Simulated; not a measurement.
**EuAsPt: parallel and opposed starts**

Does EuAsPt prefer parallel or opposed moments?

Main program and level: unnamed code; PBEsol with U = 6 eV on Eu f; plane-wave spin-polarised DFT, collinear, default PAW files, self-consistent single point.

**What experiment says.**

“Complex magnetic phase diagram in noncentrosymmetric EuPtAs” (2021, arxiv:2111.03879) reports for EuPtAs, tetragonal LaPtSi-type, by isothermal magnetisation (Pb-flux-grown single crystal, field-polarised state, 2 K): moment (saturated moment per Eu, field along c above 8.2 T) 7 μB [Field-polarised saturation moment along c, not the zero-field ordered moment of the …].

### Step 1. The structure

Symmetry: I4_1md, No. 109, tetragonal system. Conventional cell: a = 4.232 Å, b = 4.232 Å, c = 14.946 Å, α = 90.00°, β = 90.00°, γ = 90.00°. Nearest to Eu lie 6 As at 3.23 to 3.28 Å and 6 Pt at 3.24 to 3.27 Å. Nearest to As lie 3 Pt at 2.46 to 2.47 Å and 6 Eu at 3.23 to 3.28 Å. Pt has 3 As at 2.46 to 2.47 Å and 6 Eu at 3.24 to 3.27 Å nearest. Farther neighbours are not listed.

### Step 2. Start 1: ferro ++

The first start has every moment pointing the same way.

Contents of input.yaml:

```yaml
crystal:
  lattice:
    - [-2.1158131556, 2.1158131556, 7.4732050028]
    - [2.1158131556, -2.1158131556, 7.4732050028]
    - [2.1158131556, 2.1158131556, -7.4732050028]
  atoms:
    - { symbol: Eu, position: [0.74953758, 0.74953758, 0.0], spin: 7.0 }
    - { symbol: Eu, position: [0.49953758, 0.99953758, 0.5], spin: 7.0 }
    - { symbol: As, position: [0.33150603, 0.33150603, 0.0] }
    - { symbol: As, position: [0.08150603, 0.58150603, 0.5] }
    - { symbol: Pt, position: [0.91603045, 0.41603045, 0.5] }
    - { symbol: Pt, position: [0.16603045, 0.16603045, 0.0] }
magnetization:
  spin_polarized: true
kpoints:
  mp_grid: { grid: [12, 12, 12] }
hamiltonian:
  xc: pbesol
  hubbard: { sites: [{ species: Eu, l: f, u_eff: 6.0 }] }
scf:
  occupations: { method: fermi_dirac, width: 0.1 }
  lower_state_search: "off"
checkpoint:
  write: ground.run
  compress: false
  write_wavefunctions: false
  write_every: 100000
```

Started as:

```
$ dft run input.yaml --threads 4 --pin off --max-ram 8192MiB --backend cpu --events-out ev --progress --plain --runs-dir out
```

Numbers of over 12 decimals in the logs are rounded to 6 here.

Log:

```text
basis.fft_grid_basis auto: the FFT boxes are laid along the combinations [[1, 0, 1], [0, 1, 1], [0, 0, 1]] of the cell's own vectors, 4.232, 4.232 and 8.050 Å long. The dense box has 30×30×54 points. Along the cell's own vectors, as sized, it would have 54×54×54, 3.24 times as many. Of the 8 symmetry operations that the crystal satisfies within crystal.symmetry.tolerance (time reversal apart; of a slab, those that ke [...]
Eu: projections on atomic orbitals take those of the free atom [Kr 4d10] 4f7 5s2 5p6 5d0 6s2, of charge +0.00 (hamiltonian.pseudopotentials.projection_atoms); the dataset's partial waves leave at most 1.0e-3 of an orbital's norm unspanned inside its sphere
As: projections on atomic orbitals take those of the free atom [Ar] 3d10 4s2 4p3, of charge +0.00 (hamiltonian.pseudopotentials.projection_atoms); the dataset's partial waves leave at most 1.7e-6 of an orbital's norm unspanned inside its sphere
Pt: projections on atomic orbitals take those of the free atom [Kr 4d10 4f14] 5s2 5p6 5d9 6s1, of charge +0.00 (hamiltonian.pseudopotentials.projection_atoms); the dataset's partial waves leave at most 9.1e-5 of an orbital's norm unspanned inside its sphere
Engine: dft, aarch64-unknown-linux-gnu
Pseudopotentials: kind: paw
Pseudopotential: Eu, paw, valence charge 17, recommended cutoff 420 eV (normal), Eu.paw
Pseudopotential: As, paw, valence charge 15, recommended cutoff 420 eV (normal), As.paw
Pseudopotential: Pt, paw, valence charge 18, recommended cutoff 420 eV (normal), Pt.paw
Functional definition: PBEsol
  exchange = pbesol_x
  correlation = pbesol_c
Crystal: 6 atoms, lattice volume = 133.820 Å³
Basis set: ecut = 420 eV, 2585 PW (Γ), FFT grids on a1+a3, a2+a3, a3
Bands: 69, of which v1, the nominal top of the filled ones, is band 50 counted from 1 (49 counted from 0)
Symmetry: 8 space group operations
Space group: I41md (ITA 109), of the structure as read, at distance tolerance 5.1e-5 Å
Magnetic group: BNS 109.239 (UNI 899), of the structure as read, at distance tolerance 5.1e-5 Å
k-points: 163 of 1728 (time reversal used)
Non-local potential: Eu, projectors of the file, l = 0: 3, l = 1: 2, l = 2: 2, l = 3: 3
Non-local potential: As, projectors of the file, l = 0: 2, l = 1: 2, l = 2: 3, l = 3: 1
Non-local potential: Pt, projectors of the file, l = 0: 3, l = 1: 2, l = 2: 2, l = 3: 1
PAW form: soft (Blöchl's): semilocal exchange-correlation on the pseudo side does not see the compensation charge
PAW frozen core: Eu, regenerated for the run's functional, and the local potential with it (the file was generated under x = pbe(κ = 0.804, μ = 0.219515), c = pbe(β = 0.066725))
PAW frozen core: As, regenerated for the run's functional, and the local potential with it (the file was generated under x = pbe(κ = 0.804, μ = 0.219515), c = pbe(β = 0.066725))
PAW frozen core: Pt, regenerated for the run's functional, and the local potential with it (the file was generated under x = pbe(κ = 0.804, μ = 0.219515), c = pbe(β = 0.066725))
PAW one-centre angular grid: Eu, 590 points (default); XC on 64 Gauss nodes
PAW one-centre angular grid: As, 590 points (default); XC on 64 Gauss nodes
PAW one-centre angular grid: Pt, 590 points (default); XC on 64 Gauss nodes
Initial density: superposition of atomic densities (chi_scale 0.1, normalization cell)
Starting moments: Σ|m| = 14 μB on 2 of 6 sites
Initial wavefunctions: pseudopotential atomic-orbital guess
Functional: x = pbesol(κ = 0.804, μ = 0.123457), c = pbesol(β = 0.046)
SCF iter   1: F=—  HF=-51726.207836 eV  |F-HF|=—  |Δ(HF+E_count)|=         —  Δρ=2.53e-1 (↑2.53e-1 ↓1.91e-1)  dr2=1.51e1  dr2_m=5.89e1  M=14.783 μB ∫|m|=15.145 μB  β_m=1.00  ethr=3.10e-3  ⟨swp⟩=5.9  Hψ=75226  notcnv=0  defer=40
preconditioner: auto → Kerker (q_TF=auto, 2.599 Å⁻¹)  [metal: Δε(μ)=0.001 eV  Ē_g=10.942 eV  σ=0.100 eV  W_gap=0.00  n_scr=42 (ndim 8)  ℏωp=24.9 eV  f_vac=0.000  D(μ)=3.52/eV (n_scr^D=24)]
spin=Collinear: Kerker preconditioning applied to the charge; magnetization (m = ρ↑ − ρ↓) channel mixes plain (no charge-response kernel on spin).
SCF iter   2: F=—  HF=-51711.461342 eV  |F-HF|=—  |Δ(HF+E_count)|=    1.47e1  Δρ=4.68e-2 (↑4.68e-2 ↓2.27e-2)  dr2=2.64e0  dr2_m=1.11e0  M=14.222 μB ∫|m|=14.617 μB  β_m=1.00  ethr=3.10e-3  ⟨swp⟩=3.2  Hψ=53433  notcnv=0  defer=2101
SCF iter   3: F=—  HF=-51717.877972 eV  |F-HF|=—  |Δ(HF+E_count)|=    6.42e0  Δρ=1.26e-2 (↑1.26e-2 ↓6.72e-3)  dr2=3.90e-1  dr2_m=2.57e-2  M=14.058 μB ∫|m|=14.389 μB  β_m=1.00  ethr=2.64e-3  ⟨swp⟩=4.1  Hψ=53410  notcnv=0  defer=2212
SCF iter   4: F=—  HF=-51722.463086 eV  |F-HF|=—  |Δ(HF+E_count)|=    4.59e0  Δρ=4.72e-3 (↑4.72e-3 ↓4.67e-3)  dr2=1.27e-1  dr2_m=6.51e-3  M=14.002 μB ∫|m|=14.308 μB  β_m=1.00  ethr=3.90e-4  ⟨swp⟩=3.4  Hψ=41984  notcnv=0  defer=2230
SCF iter   5: F=—  HF=-51725.871252 eV  |F-HF|=—  |Δ(HF+E_count)|=    3.41e0  Δρ=2.80e-3 (↑2.80e-3 ↓2.58e-3)  dr2=1.23e-2  dr2_m=5.56e-3  M=13.987 μB ∫|m|=14.290 μB  β_m=0.30  ethr=1.27e-4  ⟨swp⟩=2.5  Hψ=42884  notcnv=0  defer=2267
Mixer restart at iter 5: flushing history
spin-set hold released at iteration 5 (site moments contracting): the magnetisation degrees of freedom join the quasi-Newton model from the next iteration; the mixer history was flushed
SCF iter   6: F=—  HF=-51727.102300 eV  |F-HF|=—  |Δ(HF+E_count)|=    1.23e0  Δρ=3.07e-3 (↑3.07e-3 ↓3.04e-3)  dr2=8.03e-3  dr2_m=9.50e-3  M=13.981 μB ∫|m|=14.280 μB  β_m=0.63  ethr=1.23e-5  ⟨swp⟩=2.6  Hψ=43076  notcnv=0  defer=2265
SCF iter   7: F=—  HF=-51728.309602 eV  |F-HF|=—  |Δ(HF+E_count)|=    1.21e0  Δρ=2.43e-3 (↑2.43e-3 ↓1.23e-3)  dr2=2.54e-3  dr2_m=3.91e-3  M=13.968 μB ∫|m|=14.261 μB  β_m=0.81  ethr=8.03e-6  ⟨swp⟩=3.1  Hψ=49053  notcnv=0  defer=2261
SCF iter   8: F=—  HF=-51728.312511 eV  |F-HF|=—  |Δ(HF+E_count)|=   2.91e-3  Δρ=6.22e-4 (↑6.22e-4 ↓3.59e-4)  dr2=1.12e-3  dr2_m=6.44e-5  M=13.978 μB ∫|m|=14.270 μB  β_m=0.74  ethr=2.54e-6  ⟨swp⟩=2.1  Hψ=32018  notcnv=0  defer=2254
SCF iter   9: F=—  HF=-51728.312148 eV  |F-HF|=—  |Δ(HF+E_count)|=   3.63e-4  Δρ=6.56e-4 (↑6.56e-4 ↓1.56e-4)  dr2=5.62e-4  dr2_m=1.57e-4  M=13.971 μB ∫|m|=14.265 μB  β_m=0.65  ethr=1.12e-6  ⟨swp⟩=2.0  Hψ=36791  notcnv=0  defer=2247
SCF iter  10: F=—  HF=-51728.312013 eV  |F-HF|=—  |Δ(HF+E_count)|=   1.34e-4  Δρ=2.37e-4 (↑2.37e-4 ↓9.42e-5)  dr2=1.21e-4  dr2_m=2.09e-5  M=13.973 μB ∫|m|=14.267 μB  β_m=0.82  ethr=5.62e-7  ⟨swp⟩=2.0  Hψ=24573  notcnv=0  defer=2240
SCF iter  11: F=—  HF=-51728.311988 eV  |F-HF|=—  |Δ(HF+E_count)|=   2.52e-5  Δρ=7.71e-5 (↑7.71e-5 ↓3.94e-5)  dr2=1.83e-5  dr2_m=1.87e-6  M=13.974 μB ∫|m|=14.268 μB  β_m=0.70  ethr=1.21e-7  ⟨swp⟩=2.3  Hψ=34438  notcnv=0  defer=2240
SCF iter  12: F=—  HF=-51728.311972 eV  |F-HF|=—  |Δ(HF+E_count)|=   1.64e-5  Δρ=2.30e-5 (↑2.30e-5 ↓1.10e-5)  dr2=9.69e-7  dr2_m=1.85e-7  M=13.975 μB ∫|m|=14.269 μB  β_m=0.83  ethr=1.83e-8  ⟨swp⟩=2.0  Hψ=35223  notcnv=0  defer=2240
SCF iter  13: F=—  HF=-51728.311972 eV  |F-HF|=—  |Δ(HF+E_count)|=   4.39e-7  Δρ=6.32e-6 (↑6.32e-6 ↓5.79e-6)  dr2=1.78e-7  dr2_m=5.74e-9  M=13.975 μB ∫|m|=14.269 μB  β_m=0.91  ethr=9.69e-10  ⟨swp⟩=2.1  Hψ=35777  notcnv=0  defer=2240
SCF iter  14: F=-51728.311972 eV  HF=-51728.311972 eV  |F-HF|=9.68e-9  |Δ(HF+E_count)|=   3.30e-9  Δρ=2.35e-6 (↑2.35e-6 ↓1.66e-6)  dr2=1.96e-8  dr2_m=1.76e-9  M=13.975 μB ∫|m|=14.269 μB  ethr=1.00e-10  ⟨swp⟩=12.2  Hψ=93720  notcnv=0
SCF 1 converged in 14 iterations: F = -51728.311972 eV  dr2 = 1.96e-8
  greatest PAW one-centre occupation: 1.000 electrons in one spin orbital (limit 2), on the Eu atom at site 1 (counted from 0), in its partial waves of l = 0
SCF converged after 14 iterations
Magnetization: 13.9748 μB (56.9874 up, 43.0126 down)
Absolute magnetization: 14.2659 μB (∫|ρ↑−ρ↓|, with the PAW one-centre terms)
Spin contamination: 0.1469 ħ² per cell (⟨S²⟩ above its minimum at these occupations)
Per-site moments (μB) at R_I (Å): [(6.889118, 1.333740), (6.889118, 1.333740), (-0.028071, 1.016516), (-0.028071, 1.016516), (-0.035722, 1.016516), (-0.035722, 1.016516)]
Free energy (F): -51728.311972 eV
Harris-Foulkes:  -51728.311972 eV  (|F-HF|=9.68e-9)
Internal energy: -51728.229066 eV  (E = F + TS)
E sigma→0 (E₀):  -51728.270519 eV
Entropy (-TS):   -0.082906 eV (-13.818 meV/atom)
Fermi energy:    14.007477 eV
--- Per-component energies (eV) ---
  E_band       = -856.193984
  E_kinetic    = 2192.528881
  E_local      = -11000.304990  (includes V_loc(G=0)·N_el)
  E_nonlocal   = 33.760585
  E_hartree    = 4856.565977
  E_xc         = -1031.568567
  E_vxc        = -1170.411181  (∫ρ·V_xc dr)
  E_hubbard    = 0.385191  (on-site DFT+U / exact-exchange correction)
  E_vhub       = -41.018406  (the Hubbard potential's part of the band-sum identity)
  E_paw        = -34803.469226  (= ΣΔE_a)
  E_vpaw       = -583.874425  (= ΣTr[D̂ρ^β])
  E_aug_tail   = 0.000370  (compensation charges beyond the density's cutoff)
  E_ewald      = -11979.807769
  E_core_change = 3.680482  (= ΣΔE_core)
  E_smearing   = -0.082906  (= −TS)
  E_closure    = -0.000000  (closes the sum)
  Σ components = -51728.311972   (vs F -51728.311972, Δ=0.00e0)
Occupation matrices written to <dir>
```

Run time: 3.9 min. Hardware: 4 threads of Arm Neoverse N1, shared host; peak memory 2.5 GiB.

The column dr2 measures how far the density is from self-consistency, as an energy; F and HF (Harris–Foulkes) agree once it is small.

Site moment by atom:

```tsv
atom	site moment (μB)
Eu1	6.89
Eu2	6.89
As3	-0.03
As4	-0.03
Pt5	-0.04
Pt6	-0.04
```

The run ends ferromagnetic, with moments up to 6.89 μB.

### Step 3. Start 2: antiferro q=(0,1/2,0) +−+−

Wavevectors q are in fractions of the reciprocal vectors of the first cell as typed.

Opposed moments come next; the k mesh has the same density, so that energies compare.

The cell is doubled to 12 atoms to hold this order.

input.yaml, the sections that differ from step 2:

```yaml
crystal:
  lattice:
    - [-2.1158131556, 2.1158131556, 7.4732050028]
    - [4.2316263112, -4.2316263112, 14.9464100056]
    - [2.1158131556, 2.1158131556, -7.4732050028]
  atoms:
    - { symbol: Eu, position: [0.74953758, 0.37476879, 0.0], spin: 7.0 }
    - { symbol: Eu, position: [0.74953758, 0.87476879, 0.0], spin: -7.0 }
    - { symbol: Eu, position: [0.49953758, 0.49976879, 0.5], spin: 7.0 }
    - { symbol: Eu, position: [0.49953758, 0.99976879, 0.5], spin: -7.0 }
    - { symbol: As, position: [0.33150603, 0.165753015, 0.0] }
    - { symbol: As, position: [0.33150603, 0.665753015, 0.0] }
    - { symbol: As, position: [0.08150603, 0.290753015, 0.5] }
    - { symbol: As, position: [0.08150603, 0.790753015, 0.5] }
    - { symbol: Pt, position: [0.91603045, 0.208015225, 0.5] }
    - { symbol: Pt, position: [0.91603045, 0.708015225, 0.5] }
    - { symbol: Pt, position: [0.16603045, 0.083015225, 0.0] }
    - { symbol: Pt, position: [0.16603045, 0.583015225, 0.0] }
kpoints:
  mp_grid: { grid: [12, 6, 12] }
# magnetization, hamiltonian, scf, checkpoint: as in step 2
```

Log:

```text
Error: checkpoint.write: ground.run already holds an earlier run's record — point checkpoint.write elsewhere, resume that run or, if it is complete, take its recorded result, or move the directory away; unasked, a fresh run replaces only a completed run, and never one that it reads
`dft run` on that run's directory resumes the run, reports it if it is complete, or says why it cannot. `--resume` on an input does so where the record shows the same inputs, and else moves that run aside where it may
```

Wall time 0.94 s (4 threads); peak memory 0.27 GiB.

The input was rejected at the start.

The program's message: “Error: checkpoint.write: ground.run already holds an earlier run's record — point checkpoint.write elsewhere, resume that run or, if it is complete, take its recorded result, or move the directory awa …”

The program's reason: checkpoint.write: ground.run already holds an earlier run's record — point checkpoint.write elsewhere, resume that run or, if it is complete, take its recorded result, or move the directory away.

### Step 4. Order 3, typed as antiferro q=(0,0,1/2) +−+−

This order needs a doubled cell of 12 atoms.

input.yaml, the sections that differ from step 3:

```yaml
crystal:
  lattice:
    - [-2.1158131556, 2.1158131556, 7.4732050028]
    - [2.1158131556, -2.1158131556, 7.4732050028]
    - [4.2316263112, 4.2316263112, -14.9464100056]
  atoms:
    - { symbol: Eu, position: [0.74953758, 0.74953758, 0.0], spin: 7.0 }
    - { symbol: Eu, position: [0.74953758, 0.74953758, 0.5], spin: -7.0 }
    - { symbol: Eu, position: [0.49953758, 0.99953758, 0.25], spin: 7.0 }
    - { symbol: Eu, position: [0.49953758, 0.99953758, 0.75], spin: -7.0 }
    - { symbol: As, position: [0.33150603, 0.33150603, 0.0] }
    - { symbol: As, position: [0.33150603, 0.33150603, 0.5] }
    - { symbol: As, position: [0.08150603, 0.58150603, 0.25] }
    - { symbol: As, position: [0.08150603, 0.58150603, 0.75] }
    - { symbol: Pt, position: [0.91603045, 0.41603045, 0.25] }
    - { symbol: Pt, position: [0.91603045, 0.41603045, 0.75] }
    - { symbol: Pt, position: [0.16603045, 0.16603045, 0.0] }
    - { symbol: Pt, position: [0.16603045, 0.16603045, 0.5] }
kpoints:
  mp_grid: { grid: [12, 12, 6] }
# magnetization, hamiltonian, scf, checkpoint: as in step 3
```

Log:

```text
Eu: projections on atomic orbitals take those of the free atom [Kr 4d10] 4f7 5s2 5p6 5d0 6s2, of charge +0.00 (hamiltonian.pseudopotentials.projection_atoms); the dataset's partial waves leave at most 1.0e-3 of an orbital's norm unspanned inside its sphere
As: projections on atomic orbitals take those of the free atom [Ar] 3d10 4s2 4p3, of charge +0.00 (hamiltonian.pseudopotentials.projection_atoms); the dataset's partial waves leave at most 1.7e-6 of an orbital's norm unspanned inside its sphere
[...]
with nothing else changed it takes a maximum of at least 9.06 GiB, with nothing to spare, and 9.96 GiB leaves up to a tenth: --max-ram 9.96GiB where that set the maximum, else more of the term that did, and with no share typed, where 9.96 GiB is over 0.88 of the host's memory or its container's limit, a share of 0.88 or more that holds the maximum too (--max-ram-frac F), where one does; The budget is ten elevenths of [...]
```

Wall time 21 s (4 threads); peak memory 3.4 GiB.

The input was rejected at the start.

The program's message: “Error: memory limit exceeded: the `cold-start seed` phase needs 9.05 GiB against the run's memory maximum of 8.00 GiB; largest carriers: wavefunctions 5.55 GiB, hubbard atomic tables 2.92 GiB, unmodel …”

The program's reason: memory limit exceeded: the `cold-start seed` phase needs 9.05 GiB against the run's memory maximum of 8.00 GiB.

### Step 5. Order 4, typed as antiferro +−

A self-consistent run from these starting moments shows which magnetic state they lead to.

input.yaml, the sections that differ from step 4:

```yaml
crystal:
  lattice:
    - [-2.1158131556, 2.1158131556, 7.4732050028]
    - [2.1158131556, -2.1158131556, 7.4732050028]
    - [2.1158131556, 2.1158131556, -7.4732050028]
  atoms:
    - { symbol: Eu, position: [0.74953758, 0.74953758, 0.0], spin: 7.0 }
    - { symbol: Eu, position: [0.49953758, 0.99953758, 0.5], spin: -7.0 }
    - { symbol: As, position: [0.33150603, 0.33150603, 0.0] }
    - { symbol: As, position: [0.08150603, 0.58150603, 0.5] }
    - { symbol: Pt, position: [0.91603045, 0.41603045, 0.5] }
    - { symbol: Pt, position: [0.16603045, 0.16603045, 0.0] }
kpoints:
  mp_grid: { grid: [12, 12, 12] }
# magnetization, hamiltonian, scf, checkpoint: as in step 4
```

Log:

```text
[...]
Crystal: 6 atoms, lattice volume = 133.820 Å³
Basis set: ecut = 420 eV, 2585 PW (Γ), FFT grids on a1+a3, a2+a3, a3
Bands: 69, of which v1, the nominal top of the filled ones, is band 50 counted from 1 (49 counted from 0)
Symmetry: 4 space group operations
[...]
k-points: 280 of 1728 (time reversal used)
[...]
Per-site moments (μB) at R_I (Å): [(6.892448, 1.333740), (-6.892449, 1.333740), (-0.00719998, 1.016516), (0.00719995, 1.016516), (0.00921635, 1.016516), (-0.0092165, 1.016516)]
Free energy (F): -51728.311670 eV
[...]
Internal energy: -51728.229031 eV  (E = F + TS)
E sigma→0 (E₀):  -51728.270351 eV
Entropy (-TS):   -0.082638 eV (-13.773 meV/atom)
Fermi energy:    14.010442 eV
[...]
Occupation matrices written to <dir>
[key lines of the parts left out:]
SCF converged after 15 iterations
Magnetization: -0.0000 μB (50.0000 up, 50.0000 down)
```

The job ended after 7.5 min (4 threads; peak memory 4.1 GiB; 30 min of CPU time).

The run ends antiferromagnetic, with moments up to 6.89 μB, 0.0504 meV an atom above the first run in free energy.

(Part 1 of 2 ends here.)

[Logs and program files are shortened in this print: banners, set-up blocks, solver, clock and traceback lines can be left out without a mark of their own.]

[Logs are printed without paths, hosts, clocks, repeated set-up lines and the standing remarks that a program may print on its own settings, such as how far it seeks lower states.]

[Hosts, paths, dates, database ids (printed as entryN), source tags and the programs' standing remarks are cut or masked in the printed files.]

[Where a cell is said to come from a database of computed structures, the database is the Materials Project.]
